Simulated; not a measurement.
# Simulated XPS, UPS and emission spectra of PtAs2, part 3 of 3

Wanted: projected DOS of PtAs2, weighted into photoemission and X-ray emission spectra, at several levels of theory.

DFT, PBEsol, plane-wave PAW, default files, scalar-relativistic (the session's first sound run).

So far. Step 3 (With spin–orbit coupling): One result that differs is the least direct gap on the path, 0.973 eV against 1.02 eV.

### 4. With LDA

This step: DFT, LDA, plane-wave PAW, default files, scalar-relativistic.

The run is repeated with LDA on the same cell, to see how much the levels hang on the functional.

File input.yaml:

```yaml
crystal:
  lattice:
    - [5.9665, 0.0, 0.0]
    - [0.0, 5.9665, 0.0]
    - [0.0, 0.0, 5.9665]
  atoms:
    - { symbol: Pt, position: [0.0, 0.5, 0.5] }
    - { symbol: Pt, position: [0.5, 0.5, 0.0] }
    - { symbol: Pt, position: [0.5, 0.0, 0.5] }
    - { symbol: Pt, position: [0.0, 0.0, 0.0] }
    - { symbol: As, position: [0.383, 0.117, 0.883] }
    - { symbol: As, position: [0.117, 0.883, 0.383] }
    - { symbol: As, position: [0.883, 0.383, 0.117] }
    - { symbol: As, position: [0.617, 0.617, 0.617] }
    - { symbol: As, position: [0.617, 0.883, 0.117] }
    - { symbol: As, position: [0.883, 0.117, 0.617] }
    - { symbol: As, position: [0.117, 0.617, 0.883] }
    - { symbol: As, position: [0.383, 0.383, 0.383] }
kpoints:
  mp_grid: { grid: [6, 6, 6] }
  band_path:
    path:
      - [[0.0, 0.0, 0.0], [0.0, 0.5, 0.0], [0.5, 0.5, 0.0], [0.0, 0.0, 0.0], [0.5, 0.5, 0.5], [0.0, 0.5, 0.0]]
      - [[0.5, 0.5, 0.5], [0.5, 0.5, 0.0], [0.5, 0.0, 0.0]]
    npoints: 12
scf:
  occupations: { method: fermi_dirac, width: 0.05 }
  n_extra_bands: 28
hamiltonian:
  xc: lda
  pseudopotentials: { kind: paw }
output:
  forces: true
  stress: true
  dos:
    projected: true
    de: 0.05
    e_range: [-36, 12]
    nscf_kmesh: { grid: [10, 10, 10] }
  fatbands: true
```

Run with:

```
> dft run input.yaml --threads 4 --pin off --max-ram 8192MiB --backend cpu --events-out ev --progress --plain --runs-dir out
```

Numbers of over 12 decimals in the logs are rounded to 6 here.

Log:

```text
[...]
Crystal: 12 atoms, lattice volume = 212.402 Å³
Basis set: ecut = 420 eV, 4139 PW (Γ)
Bands: 124, of which v1, the nominal top of the filled ones, is band 96 counted from 1 (95 counted from 0)
Symmetry: 24 space group operations
[...]
k-points: 24 of 216
[...]
SCF iter   1: F=—  HF=-87176.129278 eV  |F-HF|=—  |Δ(HF+E_count)|=         —  Δρ=7.31e-3  dr2=1.21e-1  ethr=1.77e-3  ⟨swp⟩=5.8  Hψ=10558  notcnv=0  defer=57
[...]
SCF iter   7: F=-87176.100080 eV  HF=-87176.100080 eV  |F-HF|=1.46e-11  |Δ(HF+E_count)|=   1.85e-8  Δρ=1.90e-6  dr2=4.46e-9  ethr=5.21e-11  ⟨swp⟩=8.7  Hψ=12632  notcnv=0
SCF 1 converged in 7 iterations: F = -87176.100080 eV  dr2 = 4.46e-9
[...]
SCF converged after 7 iterations
Free energy (F): -87176.100080 eV
[...]
Internal energy: -87176.098312 eV  (E = F + TS)
E sigma→0 (E₀):  -87176.099196 eV
Entropy (-TS):   -0.001768 eV (-0.147 meV/atom)
Fermi energy:    15.130929 eV
[...]
--- Forces (eV/Å), atoms counted from 1 ---
  atom   1  Pt     0.00000000    -0.00000000     0.00000000
  atom   2  Pt     0.00000000    -0.00000000    -0.00000000
  atom   3  Pt     0.00000000    -0.00000000     0.00000000
  atom   4  Pt     0.00000000    -0.00000000    -0.00000000
  atom   5  As     0.02235732    -0.02235732     0.02235732
  atom   6  As    -0.02235732     0.02235732     0.02235732
  atom   7  As     0.02235732     0.02235732    -0.02235732
  atom   8  As    -0.02235732    -0.02235732    -0.02235732
  atom   9  As    -0.02235732     0.02235732    -0.02235732
  atom  10  As     0.02235732    -0.02235732    -0.02235732
  atom  11  As    -0.02235732    -0.02235732     0.02235732
  atom  12  As     0.02235732     0.02235732     0.02235732
  max |Σ_I F_I| component: 3.47e-18 eV/Å
--- Stress (GPa, compression-positive) ---
       -1.840399      -0.000000       0.000000
       -0.000000      -1.840399       0.000000
        0.000000       0.000000      -1.840399
  P = ⅓ Tr σ = -1.8404 GPa (-18.404 kbar)
--- Band table (eV; the first three rows and the last of 24) ---
  k-point 0: bands = [... 92 lower, 12.5076, 13.9983, 13.9983, 13.9983, 15.6411, 15.6411, 15.6411, 16.5430, ... 24 higher]
  k-point 1: bands = [... 92 lower, 12.9203, 13.9066, 14.0003, 14.5375, 15.6741, 15.6966, 15.7176, 16.7488, ... 24 higher]
  k-point 2: bands = [... 92 lower, 13.5971, 13.6960, 14.0842, 14.6710, 15.9686, 16.0154, 16.0473, 17.1856, ... 24 higher]
  k-point 23: bands = [... 92 lower, 14.2380, 14.2380, 14.2380, 14.2380, 15.2258, 15.2258, 15.2258, 15.2258, ... 24 higher]
```

Elapsed: 20 s, on 4 threads of AMD EPYC 9B45 (Zen 5), shared host; peak memory 1.5 GiB; 78 s of CPU time.

This step gave:

| Property | Result |
| --- | --- |
| free energy | -87176.1001 eV |
| energy at zero smearing | -87176.0992 eV |
| smearing term TS | 0.001768 eV |
| Fermi energy | 15.13 eV |
| pressure | -1.840 GPa |
| gap on the k-mesh | 0.2512 eV |
| share of occupied states in no projected shell | 0.0059 of the occupied states in the window |
| gap on the path | 0.2073 eV |
| least direct gap on the path | 0.9878 eV |
| valence top on path | 0.0439 eV |

The electronic bands at the labelled points (eV, zero at the valence-band maximum; v1 is the highest filled band, c1 the lowest empty one):

| point | v4 | v3 | v2 | v1 | c1 | c2 | c3 | c4 |
| --- | --- | --- | --- | --- | --- | --- | --- | --- |
| Γ | -2.47 | -0.98 | -0.98 | -0.98 | 0.67 | 0.67 | 0.67 | 1.57 |
| halfway | -1.66 | -1.19 | -0.96 | -0.20 | 0.81 | 0.82 | 0.86 | 1.98 |
| X | -1.24 | -1.24 | -0.84 | -0.84 | 1.49 | 1.49 | 1.65 | 1.65 |
| halfway | -0.96 | -0.96 | -0.68 | -0.68 | 1.41 | 1.41 | 1.55 | 1.55 |
| M | -0.58 | -0.58 | -0.58 | -0.58 | 1.97 | 1.97 | 1.97 | 1.97 |
| halfway | -1.69 | -1.18 | -0.82 | -0.29 | 0.88 | 1.07 | 1.37 | 2.32 |
| Γ | -2.47 | -0.98 | -0.98 | -0.98 | 0.67 | 0.67 | 0.67 | 1.57 |
| halfway | -1.75 | -1.11 | -0.65 | -0.65 | 0.90 | 1.75 | 1.75 | 2.18 |
| R | -0.74 | -0.74 | -0.74 | -0.74 | 0.25 | 0.25 | 0.25 | 0.25 |
| halfway | -1.34 | -1.34 | -0.70 | -0.70 | 1.27 | 1.27 | 2.07 | 2.07 |
| X | -1.24 | -1.24 | -0.84 | -0.84 | 1.49 | 1.49 | 1.65 | 1.65 |
| jump to R | -0.74 | -0.74 | -0.74 | -0.74 | 0.25 | 0.25 | 0.25 | 0.25 |
| halfway | -0.72 | -0.72 | -0.72 | -0.72 | 1.18 | 1.18 | 1.18 | 1.18 |
| M | -0.58 | -0.58 | -0.58 | -0.58 | 1.97 | 1.97 | 1.97 | 1.97 |
| halfway | -1.19 | -1.19 | -0.76 | -0.76 | 1.39 | 1.39 | 1.98 | 1.98 |
| X1 | -1.24 | -1.24 | -0.84 | -0.84 | 1.49 | 1.49 | 1.65 | 1.65 |

Of the projections kept (Pt s, Pt d, As s, As p, not projected), the largest for each band there; the rest of the weight can lie on other orbitals:

| point | v4 | v3 | v2 | v1 | c1 | c2 | c3 | c4 |
| --- | --- | --- | --- | --- | --- | --- | --- | --- |
| Γ | Pt d 0.74 | As p 0.92 | As p 0.92 | As p 0.92 | Pt d 0.45 | Pt d 0.45 | Pt d 0.45 | As p 0.86 |
| X | As p 0.62 | As p 0.62 | As p 0.78 | As p 0.78 | As p 0.57 | As p 0.57 | As p 0.62 | As p 0.62 |
| M | As p 0.77 | As p 0.77 | As p 0.77 | As p 0.77 | As p 0.58 | As p 0.58 | As p 0.58 | As p 0.58 |
| Γ | Pt d 0.74 | As p 0.92 | As p 0.92 | As p 0.92 | Pt d 0.45 | Pt d 0.45 | Pt d 0.45 | As p 0.86 |
| R | As p 0.92 | As p 0.92 | As p 0.92 | As p 0.92 | Pt d 0.49 | Pt d 0.49 | Pt d 0.49 | Pt d 0.49 |
| X | As p 0.62 | As p 0.62 | As p 0.78 | As p 0.78 | As p 0.57 | As p 0.57 | As p 0.62 | As p 0.62 |

The DOS has structure finer than the step of the table below, so its rows give means over 2 eV, whole bins alone (the curve runs from -35.8 to 9.09 eV). Peaks (eV: height): total -6.4: 15.3, -5.8: 22.0, -4.1: 15.5, -3.5: 28.4; Pt 5d -5.8: 11.4, -4.1: 11.3, -3.5: 25.3, -2.1: 5.10; As 4p -6.4: 8.78, -5.8: 9.44, -0.9: 9.32, 4.0: 9.15; As 4s -12.2: 10.2, -10.3: 8.71, -10.1: 9.00; Pt 6s -10.5: 0.768, -6.5: 1.48, -5.8: 0.763, 6.1: 3.06.

* holds the states left over by the projection beside any projected weight of its own. The DOS by E, zero at the valence-band maximum; means over each step; values in states/eV/cell:

| E (eV) | total | Pt 5d | As 4p | As 4s | Pt 6s | Pt 6p* | As 3d |
| --- | --- | --- | --- | --- | --- | --- | --- |
| -16 | 0 | 0 | 0 | 0 | 0 | 0 | 0 |
| -14 | 1.03 | 0.00995 | 0.102 | 0.683 | 0.228 | 0.00164 | 0 |
| -12 | 3.01 | 0.210 | 0.337 | 2.29 | 0.151 | 0.00740 | 0 |
| -10 | 3.95 | 0.465 | 0.405 | 2.83 | 0.232 | 0.0233 | 0 |
| -8 | 0.0115 | 3.4e-4 | 5.4e-4 | 0.0104 | 1.4e-4 | 1.4e-4 | 0 |
| -6 | 8.74 | 4.08 | 3.99 | 0.179 | 0.445 | 0.0445 | 0.00251 |
| -4 | 13.4 | 9.89 | 2.58 | 0.440 | 0.364 | 0.123 | 0.00476 |
| -2 | 7.60 | 2.69 | 4.25 | 0.325 | 0.107 | 0.215 | 0.00217 |
| 0 | 3.02 | 0.493 | 2.15 | 0.202 | 0.0326 | 0.139 | 0 |
| 2 | 5.36 | 1.24 | 3.24 | 0.500 | 0.106 | 0.273 | 0.00119 |
| 4 | 5.81 | 0.638 | 4.27 | 0.237 | 0.175 | 0.489 | 0.00147 |
| 6 | 4.12 | 0.0679 | 1.20 | 0.148 | 1.22 | 1.48 | 9.7e-4 |
| 8 | 6.43 | 0.0561 | 0.462 | 0.0414 | 0.303 | 5.56 | 0 |

Simulated valence spectra by photon energy, shown to 13 eV, since a deeper line would dwarf them at some energies; the 100 % can be that line's tail at the edge; this run's widths, added to any smearing of the DOS itself: Gaussian 0.1 eV, Lorentzian 0.2 eV. Table of intensity by binding energy, zero at the valence-band maximum; values in % of the maximum within 13 eV:

| binding energy (eV) | 21.2 eV | 40.8 eV | 1486.7 eV | 2984.3 eV | 5414.7 eV |
| --- | --- | --- | --- | --- | --- |
| -1.0 | 0.797 | 0.358 | 0.492 | 0.450 | 0.443 |
| -0.5 | 1.33 | 0.509 | 0.743 | 0.670 | 0.655 |
| 0.0 | 4.25 | 1.03 | 1.88 | 1.61 | 1.54 |
| 0.5 | 21.5 | 3.96 | 8.54 | 7.10 | 6.72 |
| 1.0 | 37.5 | 8.76 | 16.2 | 13.8 | 13.2 |
| 1.5 | 27.3 | 9.01 | 13.9 | 12.4 | 12.0 |
| 2.0 | 49.9 | 23.1 | 30.4 | 28.2 | 27.7 |
| 2.5 | 24.6 | 15.2 | 18.0 | 17.2 | 17.1 |
| 3.0 | 56.8 | 44.6 | 48.9 | 48.0 | 48.3 |
| 3.5 | 98.5 | 98.5 | 98.5 | 98.5 | 98.5 |
| 4.0 | 67.8 | 61.2 | 63.2 | 62.7 | 62.7 |
| 4.5 | 55.2 | 42.0 | 46.2 | 45.2 | 45.3 |
| 5.0 | 32.6 | 22.4 | 25.6 | 24.8 | 24.9 |
| 5.5 | 53.4 | 37.5 | 41.5 | 40.1 | 39.7 |
| 6.0 | 53.0 | 29.3 | 35.6 | 33.7 | 33.3 |
| 6.5 | 43.8 | 19.2 | 26.4 | 24.5 | 24.6 |
| 7.0 | 4.32 | 2.29 | 2.95 | 2.79 | 2.81 |
| 7.5 | 1.76 | 1.04 | 1.35 | 1.29 | 1.32 |
| 8.0 | 1.08 | 0.678 | 0.941 | 0.910 | 0.962 |
| 8.5 | 0.801 | 0.529 | 0.851 | 0.838 | 0.932 |
| 9.0 | 0.801 | 0.578 | 1.43 | 1.47 | 1.80 |
| 9.5 | 1.36 | 1.04 | 3.19 | 3.34 | 4.24 |
| 10.0 | 5.45 | 4.30 | 14.4 | 15.2 | 19.4 |
| 10.5 | 9.62 | 7.48 | 22.9 | 24.2 | 30.8 |
| 11.0 | 2.33 | 1.70 | 4.98 | 5.22 | 6.60 |
| 11.5 | - | 0.553 | 1.71 | 1.79 | 2.26 |
| 12.0 | - | 2.43 | 8.88 | 9.38 | 12.1 |
| 12.5 | - | 3.26 | 14.9 | 15.8 | 20.7 |

Spectra as before, but with a recipe of its own (widths, and in some runs the light), which changes peak heights and what is resolved: Gaussian 0.1 eV, Lorentzian 0.2 eV plus 0 times the binding energy, linear light, analyser at 0°, Fermi edge at 300 K; some photon energies differ too.

The two runs compared:

| quantity | this run | base run | difference |
| --- | --- | --- | --- |
| gap on the path (eV) | 0.2073 | 0.2576 | -0.0503 |
| least direct gap on the path (eV) | 0.9878 | 1.0246 | -0.0368 |
| gap on the k-mesh (eV) | 0.25118 | 0.29866 | -0.0475 |

One result that differs is the gap on the path, 0.207 eV against 0.258 eV.

### 5. Other settings: scf.convergence.dr2_threshold = 1e-08

This step: DFT, PBEsol, plane-wave PAW, default files, scalar-relativistic; changed: scf.convergence.dr2_threshold = 1e-08.

Some settings are changed to see whether the read-outs move.

input.yaml: that of step 4 with these lines changed.

```diff
@@ -20,7 +20,2 @@
   mp_grid: { grid: [6, 6, 6] }
-  band_path:
-    path:
-      - [[0.0, 0.0, 0.0], [0.0, 0.5, 0.0], [0.5, 0.5, 0.0], [0.0, 0.0, 0.0], [0.5, 0.5, 0.5], [0.0, 0.5, 0.0]]
-      - [[0.5, 0.5, 0.5], [0.5, 0.5, 0.0], [0.5, 0.0, 0.0]]
-    npoints: 12
 scf:
@@ -28,4 +23,5 @@
   n_extra_bands: 28
+  convergence: { dr2_threshold: 1.0e-08 }
 hamiltonian:
-  xc: lda
+  xc: pbesol
   pseudopotentials: { kind: paw }
@@ -39,2 +35 @@
     nscf_kmesh: { grid: [10, 10, 10] }
-  fatbands: true
```

Log:

```text
Warning: output.stress: scf.convergence.dr2_threshold = 1e-8 eV is looser than the 1.2e-9 eV advised for a printed stress (1e-10 eV for each atom of the cell: 12). What an SCF threshold leaves in a stress goes as its square root, and in the free energy as the threshold itself, and one threshold admits the most on a small cell: [figures from the program's tests cut] Set scf.convergence.dr2_threshold to 1.2e-9 eV or tighter. The threshold is an SCF's pass mark: one that does not reach it within its budget of iterations ends unconverged, or closes short of it on a stop that the run arms, and scf.convergence.dr2_threshold's page says what that costs each kind of run
[...]
Crystal: 12 atoms, lattice volume = 212.402 Å³
Basis set: ecut = 420 eV, 4139 PW (Γ), exchange–correlation on 80×80×80 points (8 copies of the dense FFT grid, shifted against one another)
Bands: 124, of which v1, the nominal top of the filled ones, is band 96 counted from 1 (95 counted from 0)
Symmetry: 24 space group operations
[...]
k-points: 24 of 216
[...]
SCF iter   1: F=—  HF=-88046.075991 eV  |F-HF|=—  |Δ(HF+E_count)|=         —  Δρ=6.13e-3  dr2=1.11e-1  ethr=1.77e-3  ⟨swp⟩=5.7  Hψ=10507  notcnv=0  defer=63
[...]
SCF iter   8: F=-88046.055276 eV  HF=-88046.055276 eV  |F-HF|=2.91e-11  |Δ(HF+E_count)|=   1.38e-9  Δρ=3.70e-7  dr2=2.83e-10  ethr=5.21e-12  ⟨swp⟩=8.3  Hψ=12325  notcnv=0
SCF 1 converged in 8 iterations: F = -88046.055276 eV  dr2 = 2.83e-10
[...]
SCF converged after 8 iterations
Free energy (F): -88046.055276 eV
[...]
Internal energy: -88046.053998 eV  (E = F + TS)
E sigma→0 (E₀):  -88046.054637 eV
Entropy (-TS):   -0.001279 eV (-0.107 meV/atom)
Fermi energy:    15.342691 eV
[...]
--- Forces (eV/Å), atoms counted from 1 ---
  atom   1  Pt     0.00000000    -0.00000000     0.00000000
  atom   2  Pt     0.00000000    -0.00000000     0.00000000
  atom   3  Pt     0.00000000    -0.00000000     0.00000000
  atom   4  Pt     0.00000000    -0.00000000     0.00000000
  atom   5  As     0.00496712    -0.00496712     0.00496712
  atom   6  As    -0.00496712     0.00496712     0.00496712
  atom   7  As     0.00496712     0.00496712    -0.00496712
  atom   8  As    -0.00496712    -0.00496712    -0.00496712
  atom   9  As    -0.00496712     0.00496712    -0.00496712
  atom  10  As     0.00496712    -0.00496712    -0.00496712
  atom  11  As    -0.00496712    -0.00496712     0.00496712
  atom  12  As     0.00496712     0.00496712     0.00496712
  max |Σ_I F_I| component: 6.07e-18 eV/Å
--- Stress (GPa, compression-positive) ---
        1.123810      -0.000000       0.000000
       -0.000000       1.123810       0.000000
        0.000000       0.000000       1.123810
  P = ⅓ Tr σ = 1.1238 GPa (11.238 kbar)
--- Band table (eV; the first three rows and the last of 24) ---
  k-point 0: bands = [... 92 lower, 12.6937, 14.1760, 14.1760, 14.1760, 15.8455, 15.8455, 15.8455, 16.7139, ... 24 higher]
  k-point 1: bands = [... 92 lower, 13.0976, 14.0829, 14.1767, 14.7228, 15.8771, 15.9018, 15.9196, 16.9222, ... 24 higher]
  k-point 2: bands = [... 92 lower, 13.7702, 13.8751, 14.2647, 14.8620, 16.1745, 16.2134, 16.2403, 17.3647, ... 24 higher]
  k-point 23: bands = [... 92 lower, 14.4158, 14.4158, 14.4158, 14.4158, 15.4623, 15.4623, 15.4623, 15.4623, ... 24 higher]
```

The job ended after 11 s (4 threads; peak memory 1.5 GiB).

Numbers from this step:

* free energy: -88046.0553 eV
* energy at zero smearing: -88046.0546 eV
* smearing term TS: 0.001279 eV
* Fermi energy: 15.34 eV
* pressure: 1.124 GPa
* gap on the k-mesh: 0.2987 eV
* share of occupied states in no projected shell: 0.0057 of the occupied states in the window

Side by side:

| quantity | this run | base run | difference |
| --- | --- | --- | --- |
| gap on the k-mesh (eV) | 0.29867 | 0.29866 | 6.5e-6 |

The gap on the k-mesh moves by 0.00 eV at most against the base run, and the converged energy is the same to the last digits.

### 6. What came out

```yaml
least_gap_on_the_mesh_and_the_path: 0.26 eV
strongest_listed_peak_within_13_ev_of_the_zero_at_1486p7_ev: 3.6 eV binding, mostly Pt 5d
strongest_listed_peak_within_13_ev_of_the_zero_at_21p2_ev: 3.6 eV binding, mostly Pt 5d
pt_5d_centre_of_the_filled_part: -4.31 eV (8.8 states an atom)
pbesol_20_s_on_4_threads: gap 0.26 eV, highest Al Kα peak within 13 eV at 3.6 eV (Pt 5d)
spin_orbit_6p5_min_on_4_threads: gap 0.28 eV, highest Al Kα peak within 13 eV at 3.8 eV (Pt 5d)
lda_20_s_on_4_threads: gap 0.21 eV, highest Al Kα peak within 13 eV at 3.5 eV (Pt 5d)
other_settings_11_s_on_4_threads: gap 0.30 eV, highest Al Kα peak within 13 eV at 3.5 eV (Pt 5d)
```

In words: PtAs2 is an insulator or semiconductor at the base level (gap 0.26 eV), and its valence spectrum changes with photon energy as the shells' cross sections do. At 21.2 eV the valence spectrum has its highest listed peaks within 10.8 eV at 1.0 eV (As 4p), 2.0 eV (As 4p), 3.6 eV (Pt 5d) and 5.8 eV (Pt 5d). At 1486.7 eV the valence spectrum has its highest listed peaks within 13 eV at 2.1 eV (Pt 5d), 3.6 eV (Pt 5d) and 5.7 eV (Pt 5d). The shell named is the one with most of the intensity, cross sections included, not always the one with most states there. In the main run, from 1486.7 eV towards hard X-rays the As 4s share grows by 20 points, as its cross section falls more slowly with photon energy than those of the shells it gains on. With spin-orbit coupling on, the gap on the path stays within 0.02 eV. With LDA, the gap on the path moves from 0.26 to 0.21 eV. At 21.2 eV the area is led by Pt 5d (57 %), at 9251.7 eV by Pt 5d (58 %). These are Kohn–Sham levels; self-energy shifts and satellites are missing. Semilocal functionals underbind filled localised shells, so the As 3d peak should lie deeper in a measurement, and spin–orbit coupling splits d and f lines of heavy atoms. Each run has its own recipe for the spectra (widths, photon energies, in some runs the light), so peak heights and places can differ between runs for that reason too. Semilocal Kohn–Sham gaps are too small as a rule.

[Logs are printed without paths, hosts, clocks, repeated set-up lines and the standing remarks that a program may print on its own settings, such as how far it seeks lower states.]

[Hosts, paths, dates, database ids (printed as entryN), source tags and the programs' standing remarks are cut or masked in the printed files.]

[Maps of the electrostatic potential energy from the program leave out the sawtooth potential of an applied field or a dipole correction, so their vacuum need not be flat; work functions include it.]

[Peak lists hold at most the 14 tallest peaks of each spectrum; further lines can be left out.]
